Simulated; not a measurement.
# A ladder of settings on generalised stacking fault on (110) of BePd (80 atoms), part 2 of 2

Aim: see how far forces, energy and pressure of generalised stacking fault on (110) of BePd (80 atoms) move when the settings change, and what each change costs. A setting counts as converged where the r.m.s. difference of forces stays under 1 % of the r.m.s. force.

Kohn-Sham DFT, PBE, PAW (set soft_2), plane waves.

The cell: 40 Be and 40 Pd. The cell is under 6 Å thick along one periodic direction. The host structure and its lattice constant were typed by rule, without a check against the phase diagram.

So far. Step 3 (Cutoff 500 eV): Forces differ from the reference by 0.10 meV/Å r.m.s., 0.055 % of their size, well within a tolerance of 1 %; the energy by -1.2 meV/atom. Step 4 (Functional BLYP): Forces differ from the reference by 25 meV/Å r.m.s., 13 % of their size; the pressure by +6.8 GPa.

## (5) Γ point alone

Dropping to Γ tests how far the cell itself samples the zone.

This step: Kohn-Sham DFT, PBE, PAW (set soft_2), plane waves.

The input, input.yaml:

```yaml
crystal:
  lattice:
    - [5.626, 0.0, 0.0]
    - [0.0, 7.95637, 0.0]
    - [0.46881, 0.0, 19.89091]
  atoms:
    [... the 80 atom lines of step 2 ...]
kpoints:
  mp_grid: { grid: [1, 1, 1] }
hamiltonian:
  xc: pbe
scf:
  occupations: { method: methfessel_paxton, width: 0.15 }
output:
  forces: true
  stress: true
  populations: true
  dos:
    method: { smearing: { sigma: 0.1 } }
    de: 0.1
    projected: { site_lists: { Be: [Be], Pd: [Pd] } }
  eigenvalues: true
```

Run with:

```sh
$ dft run input.yaml --threads 4 --pin off --max-ram 8192MiB --backend cpu --events-out ev --progress --plain --runs-dir out
```

Numbers of over 12 decimals in the logs are rounded to 6 here.

The log of the run:

```text
[...]
Crystal: 80 atoms, lattice volume = 890.368 Å³
Basis set: ecut = 420 eV, 17393 PW (Γ), exchange–correlation on 80×108×270 points (8 copies of the dense FFT grid, shifted against one another)
Bands: 480, of which v1, the nominal top of the filled ones, is band 400 counted from 1 (399 counted from 0)
Symmetry: 1 space group operations
[...]
k-points: 1
[...]
SCF iter   1: F=—  HF=-282647.824103 eV  |F-HF|=—  |Δ(HF+E_count)|=         —  Δρ=2.04e-2  dr2=3.87e0  ethr=1.77e-3  ⟨swp⟩=5.0  Hψ=1702  notcnv=0  defer=10
[...]
SCF iter   9: F=-282647.061661 eV  HF=-282647.061661 eV  |F-HF|=6.75e-9  |Δ(HF+E_count)|=   1.88e-8  S|Δr|=    0.00e0  Δρ=1.01e-6  dr2=1.17e-8  ethr=1.25e-11  ⟨swp⟩=11.0  Hψ=2252  notcnv=0
SCF 1 converged in 9 iterations: F = -282647.061661 eV  dr2 = 1.17e-8
[...]
SCF converged after 9 iterations
[...]
Free energy (F): -282647.061661 eV
[...]
Internal energy: -282647.045190 eV  (E = F + TS)
E sigma→0 (E₀):  -282647.057543 eV
Entropy (-TS):   -0.016470 eV (-0.206 meV/atom)
Fermi energy:    16.721822 eV
[...]
--- Forces (eV/Å), atoms counted from 1 ---
  atom   1  Be     0.29768353    -0.02206217    -0.51619293
  atom   2  Pd    -0.15555531     0.05083446     0.30437017
  atom   3  Be     0.48773795     0.08973674    -0.86729204
  atom   4  Pd    -0.02881364    -0.03332483    -0.00980058
  atom   5  Be     0.45096180    -0.14474626    -0.59821508
  atom   6  Pd    -0.02575068    -0.25426199     0.13488738
  atom   7  Be     0.35217719    -0.03139322    -0.65117317
  atom   8  Pd    -0.08741586    -0.16494982    -0.00682031
  atom   9  Be    -0.29577229     0.04870992     0.59805029
  atom  10  Pd    -0.11763202    -0.01433753    -0.18413769
  atom  11  Be    -0.32809748     0.11658658     0.52041170
  atom  12  Pd    -0.21727764    -0.07239941    -0.15292892
  atom  13  Be    -0.15881061     0.00134962     0.20338303
  atom  14  Pd     0.04156436    -0.01112648    -0.00391647
[...]
atom  79  Be     0.00752078    -0.08226860    -0.07827060
  atom  80  Pd     0.17603530     0.07217260     0.02121753
  max |Σ_I F_I| component: 2.85e-5 eV/Å
--- Stress (GPa, compression-positive) ---
       15.764770       0.011266      -1.752175
        0.011266       0.157253       0.015086
       -1.752175       0.015086       3.082823
  P = ⅓ Tr σ = 6.3349 GPa (63.349 kbar)
--- Band table (eV) ---
[...]
--- Löwdin populations: 80 sites ---
  site symbol       q [e]
     0     Be      1.2759
     1     Pd     17.5754
     2     Be      1.2755
[...]
79     Pd     17.5745
  spilling = 0.057539 (of n_electrons = 800.000000)
```

Elapsed: 18 s, on 4 threads of Arm Neoverse V1, shared host; peak memory 1.4 GiB.

Forces differ from the reference by 107 meV/Å r.m.s., 55 % of their size, far over a tolerance of 1 %; the energy by +282 meV/atom and the pressure by +2.9 GPa. The setting is coarser than the default on purpose.

## (6) Cutoff 250 eV

The basis is cut, and this run measures the price in accuracy. It goes from 420 to 250 eV.

input.yaml, the sections that differ from step 5:

```yaml
kpoints:
  mp_grid: { grid: [4, 3, 1] }
output:
  forces: true
  stress: true
  populations: intrinsic
  dos:
    method: { smearing: { sigma: 0.08 } }
    de: 0.1
    projected: { site_lists: { Be: [Be], Pd: [Pd] } }
  eigenvalues: true
basis:
  ecutwfc: "250 eV"
# crystal, hamiltonian, scf: as in step 5
```

The log of the run:

```text
Warning: basis.ecutwfc = 250 eV is below the records' recommended 420 eV, and the density's cutoff is lower with it unless basis.ecutrho_ratio is high enough to keep the records' density cutoff: compare with a run at a higher cutoff
[...]
Crystal: 80 atoms, lattice volume = 890.368 Å³
Basis set: ecut = 250 eV, 8001 PW (Γ), exchange–correlation on 60×90×216 points (8 copies of the dense FFT grid, shifted against one another)
Bands: 480, of which v1, the nominal top of the filled ones, is band 400 counted from 1 (399 counted from 0)
Symmetry: 1 space group operations
[...]
k-points: 7 of 12 (time reversal used)
[...]
SCF iter   1: F=—  HF=-282598.340839 eV  |F-HF|=—  |Δ(HF+E_count)|=         —  Δρ=4.29e-2  dr2=8.08e0  ethr=1.77e-3  ⟨swp⟩=5.1  Hψ=12148  notcnv=0  defer=82
[...]
SCF iter   8: F=-282595.568922 eV  HF=-282595.568922 eV  |F-HF|=8.67e-9  |Δ(HF+E_count)|=   1.36e-7  S|Δr|=    0.00e0  Δρ=2.18e-6  dr2=3.08e-8  ethr=1.25e-11  ⟨swp⟩=9.3  Hψ=15630  notcnv=0
SCF 1 converged in 8 iterations: F = -282595.568922 eV  dr2 = 3.08e-8
[...]
SCF converged after 8 iterations
[...]
Free energy (F): -282595.568922 eV
[...]
Internal energy: -282595.500626 eV  (E = F + TS)
E sigma→0 (E₀):  -282595.551848 eV
Entropy (-TS):   -0.068297 eV (-0.854 meV/atom)
Fermi energy:    16.932434 eV
[...]
--- Forces (eV/Å), atoms counted from 1 ---
  atom   1  Be     0.42406556    -0.03743695    -0.42963104
  atom   2  Pd    -0.59478457     0.04549747     0.54708913
  atom   3  Be     0.60186763     0.10484131    -0.72139540
  atom   4  Pd    -0.45475196     0.00080177     0.11666763
  atom   5  Be     0.56538183    -0.12441042    -0.50314932
  atom   6  Pd    -0.44707773    -0.27221726     0.36121119
  atom   7  Be     0.48360332    -0.03322389    -0.52889191
  atom   8  Pd    -0.51540456    -0.16536873     0.13358191
  atom   9  Be    -0.41978924     0.04877215     0.49156511
  atom  10  Pd     0.07202324     0.13742943    -0.10701539
  atom  11  Be    -0.44908670     0.11119205     0.43094887
  atom  12  Pd    -0.05964683    -0.23413271    -0.05975795
  atom  13  Be    -0.08991831    -0.00273707     0.07322652
  atom  14  Pd     0.04231426    -0.13130574    -0.04081468
[...]
atom  79  Be    -0.06092815    -0.08064174     0.02989928
  atom  80  Pd     0.63472010     0.12904833    -0.06767866
  max |Σ_I F_I| component: 3.55e-5 eV/Å
--- Stress (GPa, compression-positive) ---
        8.402327       0.001936      -2.106072
        0.001936       6.351314       0.013110
       -2.106072       0.013110       7.601055
  P = ⅓ Tr σ = 7.4516 GPa (74.516 kbar)
--- Band table (eV; the first three rows and the last of 7) ---
[...]
--- intrinsic populations: 80 sites ---
  site symbol       q [e]
     0     Be      1.0868
     1     Pd     18.9263
     2     Be      1.0777
[...]
79     Pd     18.9296
  spilling = 0.000417 (of n_electrons = 800.000000)
```

The job ended after 2.4 min (4 threads; peak memory 4.3 GiB).

The program notes that the cutoff lies under the one recommended for these potentials.

Forces differ from the reference by 22 meV/Å r.m.s., 11 % of their size, far over a tolerance of 1 %; the energy by +926 meV/atom and the pressure by +4.0 GPa. The setting is coarser than the default on purpose.

## (7) Support functions low

The cell is solved in localised support functions. The level low gives here a grid of 30×48×96 points and a radius of 3.51 Å.

This step: Kohn-Sham DFT, PBE, PAW (set soft_2), localised support functions (low).

input.yaml, the sections that differ from step 6:

```yaml
scf:
  occupations: { method: methfessel_paxton, width: 0.15 }
  eigensolver: { kind: { support_functions: { accuracy: low } } }
  mixing: { beta: 0.4 }
  max_iter: 150
output:
  forces: true
  stress: true
# crystal, kpoints, hamiltonian: as in step 6
# basis: removed
```

The log of the run:

```text
Warning: scf.eigensolver.kind.support_functions: disabling space-group detection — the functions' gradient is summed over unrotated k-points, so no spatial operation reduces the k-mesh or symmetrises the density; time reversal is kept, so that k and −k are solved as one point where they differ and the mesh holds both, and exact exchange and, on two spinor components, a DFT+U term hold to it where the run has them: [...]
settings of this run that can trade accuracy for cost: scf.eigensolver.kind.support_functions; scf.eigensolver.kind.support_functions.accuracy: low [...]
[...]
Crystal: 80 atoms, lattice volume = 890.368 Å³
Basis set: ecut = 420 eV, 17393 PW (Γ), exchange–correlation on 80×120×270 points (8 copies of the dense FFT grid, shifted against one another)
Bands: 480, of which v1, the nominal top of the filled ones, is band 400 counted from 1 (399 counted from 0)
Symmetry: 1 space group operations
k-points: 7 of 12 (time reversal used)
[...]
Eigensolver: Support functions (low, 30×48×96 points, laid for a spacing of at most 0.220337 Å, radius 3.505206 Å, 1 species' potentials softened for the grid, 2 wholly corrected for its errors in the mean over positions, 2 with the egg-box correction, energy correction by stochastic trace)
[...]
SCF iter   1: F=—  HF=-282758.460049 eV  |F-HF|=—  |Δ(HF+E_count)|=         —  Δρ=2.21e-1  dr2=5.73e2  ethr=1.00e-1
[...]
SCF iter  13: F=—  HF=-282669.624657 eV  |F-HF|=—  |Δ(HF+E_count)|=   1.12e-2  S|Δr|=    0.00e0  Δρ=7.47e-6  dr2=5.97e-7  ethr=2.67e-10  κ⁻¹=5.4e-7(r=7)
SCF iter  14: F=-282669.633997 eV  HF=-282669.633997 eV  |F-HF|=7.59e-8  |Δ(HF+E_count)|=   9.34e-3  S|Δr|=    0.00e0  Δρ=5.28e-6  dr2=1.96e-7  ethr=7.46e-11
SCF 1 converged in 14 iterations: F = -282669.750302 eV  dr2 = 1.96e-7
[...]
SCF converged after 14 iterations
[...]
Free energy (F): -282669.750302 eV
[...]
Internal energy: -282669.678592 eV  (E = F + TS)
E sigma→0 (E₀):  -282669.732374 eV
Entropy (-TS):   -0.071710 eV (-0.896 meV/atom)
Fermi energy:    16.932100 eV
[...]
Σ components = -282669.750302   (vs F -282669.750302, Δ=0.00e0)
--- Forces (eV/Å), atoms counted from 1 ---
  atom   1  Be     0.42684846    -0.03723709    -0.49781372
  atom   2  Pd    -0.58901644     0.02800332     0.58444685
  atom   3  Be     0.61290833     0.10348297    -0.81407615
  atom   4  Pd    -0.43598241    -0.00495767     0.17782553
[...]
atom  80  Pd     0.58498011     0.11104572    -0.15109416
  max |Σ_I F_I| component: 1.55e-2 eV/Å
--- Stress (GPa, compression-positive) ---
        4.775365       0.004236      -1.945447
        0.004236       2.305956       0.011909
       -1.945447       0.011909       3.335306
  P = ⅓ Tr σ = 3.4722 GPa (34.722 kbar)
--- Band table (eV; the first three rows and the last of 7) ---
[...]
guard bands above this table: 64 of the run's 480 bands (output.publish_guard_bands: true publishes all)
[...]
```

Elapsed: 4.1 min, on 4 threads; peak memory 2.9 GiB; 16 min of CPU time.

The program notes that the band table was not solved further than the SCF left it and it switched symmetry off.

Keys that differ from the reference: support_functions.accuracy = "low", scf.max_iter = 150 and scf.mixing.beta = 0.4.

Forces differ from the reference by 0.54 meV/Å r.m.s., 0.28 % of their size, well within a tolerance of 1 %; the energy by -1.6 meV/atom and the pressure by +0.025 GPa.

## (8) Cost against change

Differences are against the plane-wave reference (Kohn-Sham DFT, PBE, PAW (set soft_2), plane waves), whose r.m.s. force component is 0.192 eV/Å. Energies are set beside the reference only for runs with its functional, potentials and electron count. The program adds a Pulay correction for the finite basis to its stress, so pressure follows the cutoff otherwise than in a code without one. Times are for 4 threads of Arm Neoverse V1, shared host. The reference's time includes the DOS, ELF and grids, which some other runs skip.

```csv
run,"Δ force, r.m.s. (meV/Å)",share of r.m.s. force (%),Δ energy (meV/atom),Δ pressure (GPa),cycles,time,host memory (GiB)
reference,-,-,-,-,8,4.4 min,4.8
cutoff 500 eV,0.105,0.0548,-1.19,-0.0174,8,5.4 min,4.4
functional BLYP,25.0,13.0,-,6.83,8,4.3 min,4.8
Γ point alone,107,55.4,282,2.89,9,18 s,1.4
cutoff 250 eV,22.1,11.5,926,4.00,8,2.4 min,4.3
support functions low,0.535,0.278,-1.61,0.0246,14,4.1 min,2.9
```

## (9) The reference in detail

The comparisons rest on this run, so its electronic structure is set out here.

Neighbours are counted within 2.98 Å (Be-Be), 2.72 Å (Be-Pd), 3.16 Å (Pd-Pd), cutoffs set anew for this text.

Length of the force by element and coordination:

```csv
element,coordination,atoms,mean length of the force (eV/Å),spread,least,most
Be,all,40,0.228,0.281,0.0448,1.03
Be,13,6,0.793,0.119,0.657,1.03
Be,14,34,0.129,0.154,0.0448,0.756
Pd,all,40,0.230,0.195,0.012,0.830
Pd,13,6,0.616,0.109,0.472,0.830
Pd,14,34,0.162,0.108,0.012,0.627
```

Density of states as counts of states in windows of 1 eV (from the Fermi level), total and the larger projections:

```csv
from (eV),to (eV),total,Pd d,Be s
-14,-10,0.0,0.0,0.0
-10,-9,2.4,0.0,2.1
-9,-8,7.7,0.4,6.6
-8,-7,14.8,3.3,9.7
-7,-6,57.7,40.2,13.6
-6,-5,88.1,78.8,3.2
-5,-4,77.5,71.0,2.2
-4,-3,106.1,97.8,4.3
-3,-2,87.0,74.8,6.3
-2,-1,24.3,13.7,4.6
-1,0,13.4,3.7,1.3
0,1,27.5,6.0,1.3
1,2,21.6,2.7,1.1
2,3,17.0,1.1,0.4
3,4,9.3,0.4,0.2
4,5,8.0,0.3,0.8
```

The stored curve holds about 479 of the 800 electrons; the rest, give or take the few that broadening carries across the Fermi level, lie in deeper levels below its range.

The levels nearest the highest filled one (over half full), pooled over k-points and spins:

```csv
level less the highest filled one (eV),occupation
-0.0181,1.21
-0.0172,1.20
-0.0087,1.11
-0.0029,1.04
0,1.01
0,1.01
0.0072,0.928
0.0258,0.723
0.0393,0.582
0.04,0.574
0.0401,0.573
0.0427,0.548
```

Electrostatic potential energy in the ca plane at fractional y = 0.000, with atoms of Be and Pd within 0.2 Å of it. With pseudopotentials it is smooth inside the atoms' cores, unlike the true potential.

Ten even steps from '0' (-51 eV) to '9' (18 eV), each cell a mean:
```
25899999973258999999732589999997325899999973
25887668987689987799865799888998546999899974
68873125899999742369998998534799889986457998
99961003899999610048999996201489999973014899
99973014899999620148999996200489999962003899
99986457998899853479998998423689999974125899
89999899985469988899865799877898768997668997
46999999973258999999732589999997325899999974
25898889985469998999743689999997325899999973
46885347998889864579987899756898768998778986
88862014899999730158999997312589999974236999
99961004899999620038999996100489999962004899
99974236899999731258999997301489999962004899
99998778987689976689977898645799889985346999
68999999973258999999743689999997546999889986
```
Columns run along c (16.0 Å, from fractional 0.00 to 0.80 of the cell; values clipped at the 3rd and 97th percentile), rows up along a (5.6 Å). Atoms in or near the plane, at fractional coordinates: Pd at (0.10, 0.24), Be at (0.00, 0.42), Pd at (0.10, 0.74), Be at (0.20, 0.98), Pd at (0.30, 0.22), Be at (0.20, 0.48), Pd at (0.30, 0.72), Be at (0.40, 0.97), Pd at (0.50, 0.21), Be at (0.40, 0.47), Pd at (0.50, 0.71), Be at (0.60, 0.95), Pd at (0.70, 0.19), Be at (0.60, 0.45) and more.

Valence density in the ca plane at fractional y = 0.000, with atoms of Be and Pd within 0.2 Å of it. It is the smooth field of the valence electrons, not physical close to the nuclei.

Ten even steps from '0' (0 e/Å³) to '9' (13 e/Å³), each cell a mean:
```
00000000000000000000000000000000000000000000
00000110000000000000000000000000000000000000
00003652000000035410000000233100000001220000
00016983000000169830000001597300000014872000
00014872000000159720000001698300000016983000
00001220000000023310000000254100000003652000
00000000000000000000000000010000000000110000
00000000000000000000000000000000000000000000
00000000000000000000000000000000000000000000
00002431000000012200000000011000000000100000
00015972000000148620000000465200000003541000
00016983000000169830000001698300000016983000
00002541000000036620000001486200000015973000
00000000000000001100000000122000000001331000
00000000000000000000000000000000000000000000
```
Columns run along c (16.0 Å, from fractional 0.00 to 0.80 of the cell), rows up along a (5.6 Å). Atoms in or near the plane, at fractional coordinates: Pd at (0.10, 0.24), Be at (0.00, 0.42), Pd at (0.10, 0.74), Be at (0.20, 0.98), Pd at (0.30, 0.22), Be at (0.20, 0.48), Pd at (0.30, 0.72), Be at (0.40, 0.97), Pd at (0.50, 0.21), Be at (0.40, 0.47), Pd at (0.50, 0.71), Be at (0.60, 0.95), Pd at (0.70, 0.19), Be at (0.60, 0.45) and more.

Forces differ by site in this geometry: Be atoms with 13 neighbours bear 0.79 eV/Å on average, against 0.13 eV/Å for those with 14.

## (10) Distances and neighbours

Bonds and neighbours are counted at the geometry of the runs.

Density 8.61 g/cm³, 11.13 Å³ an atom.

g(r), total and by pair (bins of 0.1 Å):

```csv
r (Å),total,Be-Be,Be-Pd,Pd-Pd
2.05,0.00,0.00,0.00,0.00
2.15,0.14,0.00,0.28,0.00
2.25,0.22,0.00,0.45,0.00
2.35,0.04,0.00,0.08,0.00
2.45,11.30,0.00,22.70,0.00
2.55,0.00,0.00,0.00,0.00
2.65,0.00,0.00,0.00,0.00
2.75,1.36,2.65,0.47,1.84
2.85,5.57,10.70,0.00,11.50
2.95,0.00,0.00,0.00,0.00
3.05,0.00,0.00,0.00,0.00
3.15,0.00,0.00,0.00,0.00
3.25,0.00,0.00,0.00,0.00
3.35,0.00,0.00,0.00,0.00
3.45,0.00,0.00,0.00,0.00
3.55,0.00,0.00,0.00,0.00
3.65,0.26,0.53,0.00,0.53
3.75,0.00,0.00,0.00,0.00
3.85,0.00,0.00,0.00,0.00
3.95,5.94,11.90,0.00,11.80
4.05,0.33,0.60,0.00,0.71
4.15,0.00,0.00,0.00,0.00
4.25,0.12,0.10,0.20,0.00
4.35,0.17,0.28,0.00,0.38
4.45,0.00,0.00,0.00,0.00
4.55,0.54,0.04,1.03,0.04
4.65,8.74,0.29,17.20,0.29
4.75,0.03,0.00,0.06,0.00
4.85,3.07,5.23,0.89,5.26
4.95,0.06,0.15,0.00,0.11
5.05,0.05,0.00,0.10,0.00
5.15,0.15,0.27,0.03,0.27
5.25,0.00,0.00,0.00,0.00
5.35,0.00,0.00,0.00,0.00
5.45,0.00,0.00,0.00,0.00
5.55,0.05,0.09,0.00,0.11
5.65,1.63,3.27,0.00,3.24
5.75,0.03,0.00,0.05,0.00
5.85,0.38,0.15,0.57,0.20
5.95,0.01,0.05,0.00,0.00
6.05,0.28,0.22,0.38,0.17
6.15,4.86,0.17,9.54,0.21
6.25,3.80,7.11,0.27,7.56
6.35,1.17,2.57,0.00,2.13
```

Bonds by pair of elements; cutoffs follow the first minimum of g(r), held within bounds set by covalent radii, and pairs that aren't listed don't count as bonded (cutoffs were set anew for this text, so counts can differ from the run's own analysis):

```csv
pair A-B,cutoff (Å),bonds,mean length (Å),spread (Å),shortest (Å),B about A,A about B
Be-Be,2.98,120,2.82,0.017,2.77,6,6
Be-Pd,2.72,314,2.43,0.045,2.16,7.85,7.85
Pd-Pd,3.16,120,2.82,0.016,2.78,6,6
```

How many atoms have how many bonded neighbours:

```csv
element,mean,13,14
Be,13.8,6,34
Pd,13.8,6,34
```

Counting bonds as in the table, 85 % of Be atoms have 14 and 85 % of Pd atoms have 14 bonded neighbours.

The surroundings of Pd6, which has 13 bonded neighbours where the commonest count for Pd is 14, nearest first, numbered as they follow in the input and with coordinates relative to it.

```csv
atom,x,y,z,distance (Å),bonds,Fx,Fy,Fz (eV/Å)
Pd6,0.00,0.00,0.00,0.00,13,-0.442,-0.223,0.398
Be7,0.95,-0.02,-1.98,2.19,13,0.490,-0.032,-0.610
Be19,1.41,1.97,0.01,2.42,14,-0.501,0.031,0.566
Be17,-1.40,1.98,0.02,2.42,13,-0.523,-0.005,0.592
Be21,-1.40,-0.01,2.00,2.44,14,-0.087,-0.006,0.021
Be23,1.42,-0.02,1.99,2.45,14,-0.175,0.000,0.032
Be11,1.40,-2.02,0.02,2.46,13,-0.451,0.109,0.503
Be9,-1.43,-2.01,0.00,2.47,14,-0.426,0.048,0.565
Be5,-1.89,0.01,-1.99,2.74,13,0.568,-0.124,-0.579
Pd8,-2.81,0.00,0.02,2.81,13,-0.490,-0.137,0.208
Pd18,0.01,1.97,2.01,2.81,14,-0.033,0.059,0.014
Pd8,2.82,0.00,0.02,2.82,13,-0.490,-0.137,0.208
Pd78,-0.46,1.98,-1.97,2.83,14,0.354,-0.045,-0.516
Pd10,-0.01,-2.01,2.00,2.84,14,0.070,0.110,-0.083
Pd74,-0.47,-2.01,-1.99,2.86,13,0.548,0.095,-0.214
```

The column of bonds counts only the pairs Be-Be within 2.98 Å, Be-Pd within 2.72 Å, Pd-Pd within 3.16 Å; other neighbours, such as metal atoms beside each other in a compound, aren't counted, and periodic images can show an atom twice.

## (11) Results

| Quantity | Value |
| --- | --- |
| free energy per atom | -3533.3703 eV/atom |
| density | 8.611 g/cm³ |
| pressure | 3.448 GPa |
| r.m.s. force component | 0.1922 eV/Å |
| wall time of the 6 DFT runs | 21 min |

In words: Tightening the reference moves its forces by 0.055 % with a cutoff of 500 eV, within the tolerance. No finished run tests a denser k-mesh on its own, so convergence there is open, and in a cell without a clear gap sampling can be the largest error. Of the other numerical variants, support functions low (0.28 %) stays within 1 % of the reference; cutoff 250 eV (11 %) and Γ point alone (55 %) lie over 1 %. The change to functional BLYP moves the forces by 25 meV/Å r.m.s. (13 %). Differences between support functions and plane waves include what basis error the plane-wave run still has.

44 levels are partly filled, by over 2 % (on the run's k-points), as in a metal. Forces differ by site in this geometry: Be atoms with 13 neighbours bear 0.79 eV/Å on average, against 0.13 eV/Å for those with 14. Counting bonds as in the table, 85 % of Be atoms have 14 and 85 % of Pd atoms have 14 bonded neighbours.

**Limits.** The geometry was built by rule, was displaced at random and isn't relaxed at this level: its force components are 0.19 eV/Å r.m.s. The pressure of 3.4 GPa says that the cell would expand at this level of theory.

[Logs are printed without paths, hosts, clocks, repeated set-up lines and the standing remarks that a program may print on its own settings, such as how far it seeks lower states.]

[Hosts, paths, dates, database ids (printed as entryN), source tags and the programs' standing remarks are cut or masked in the printed files.]
